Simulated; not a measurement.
Entries from a set of simulations; values are calculated unless marked as measured.

```
! title: NbRu3: unfolded bands
! method: DFT, LDA, plane-wave PAW, default files, scalar-relativistic
! program: unnamed code
! settings: cutoff 420 eV, 10×10×10 k-mesh, Fermi-Dirac occupations, smearing width 0.05 eV, photon energies (21.2, 100, 1486.7, 2984.3, 8047.8) eV, gaussian fwhm 0.45 eV, lorentzian fwhm at zero 0.1 eV, lorentzian slope 0.03 eV per eV, sample temperature 300 K, light linear, analyser angle 30 deg from the beam (unpolarised) or the polarisation (linear), emission gaussian fwhm 0.5 eV, DOS k mesh 12×12×12, DOS method tetrahedron, spectral half width 0.1 eV, supercell matrix ([-1, 1, 1], [1, -1, 1], [1, 1, -1]), primitive lattice ([0.0, 1.94, 1.94], [1.94, 0.0, 1.94], [1.94, 1.94, 0.0]) Å, paw
! cost: 1 run, 6.1 s in all on 4 threads of Arm Neoverse V1, shared host (the runs of this entry)
! least gap of the main run, on its meshes and path: under 0.05 eV or none
! weight of the stored levels near the edges (6 eV each way at most) held by levels of under half a state: 30 %, in 7.8 levels a point
! strongest listed peak within 13 eV of the zero, at 1486.7 eV: 1.5 eV binding, mostly Ru 4d
! strongest listed peak within 13 eV of the zero, at 21.2 eV: 1.5 eV binding, mostly Ru 4d
! Ru 4d centre of the filled part: -2.51 eV (7.2 states an atom)
CELL_PARAMETERS angstrom
3.88000 0.00000 0.00000
0.00000 3.88000 0.00000
0.00000 0.00000 3.88000
ATOMIC_POSITIONS crystal
Ru 0.50000 0.50000 0.00000
Ru 0.50000 0.00000 0.50000
Ru 0.00000 0.50000 0.50000
Nb 0.00000 0.00000 0.00000
```

[Logs are printed without paths, hosts, clocks, repeated set-up lines and the standing remarks that a program may print on its own settings, such as how far it seeks lower states.]

[Hosts, paths, dates, database ids (printed as entryN), source tags and the programs' standing remarks are cut or masked in the printed files.]

[Maps of the electrostatic potential energy from the program leave out the sawtooth potential of an applied field or a dipole correction, so their vacuum need not be flat; work functions include it.]
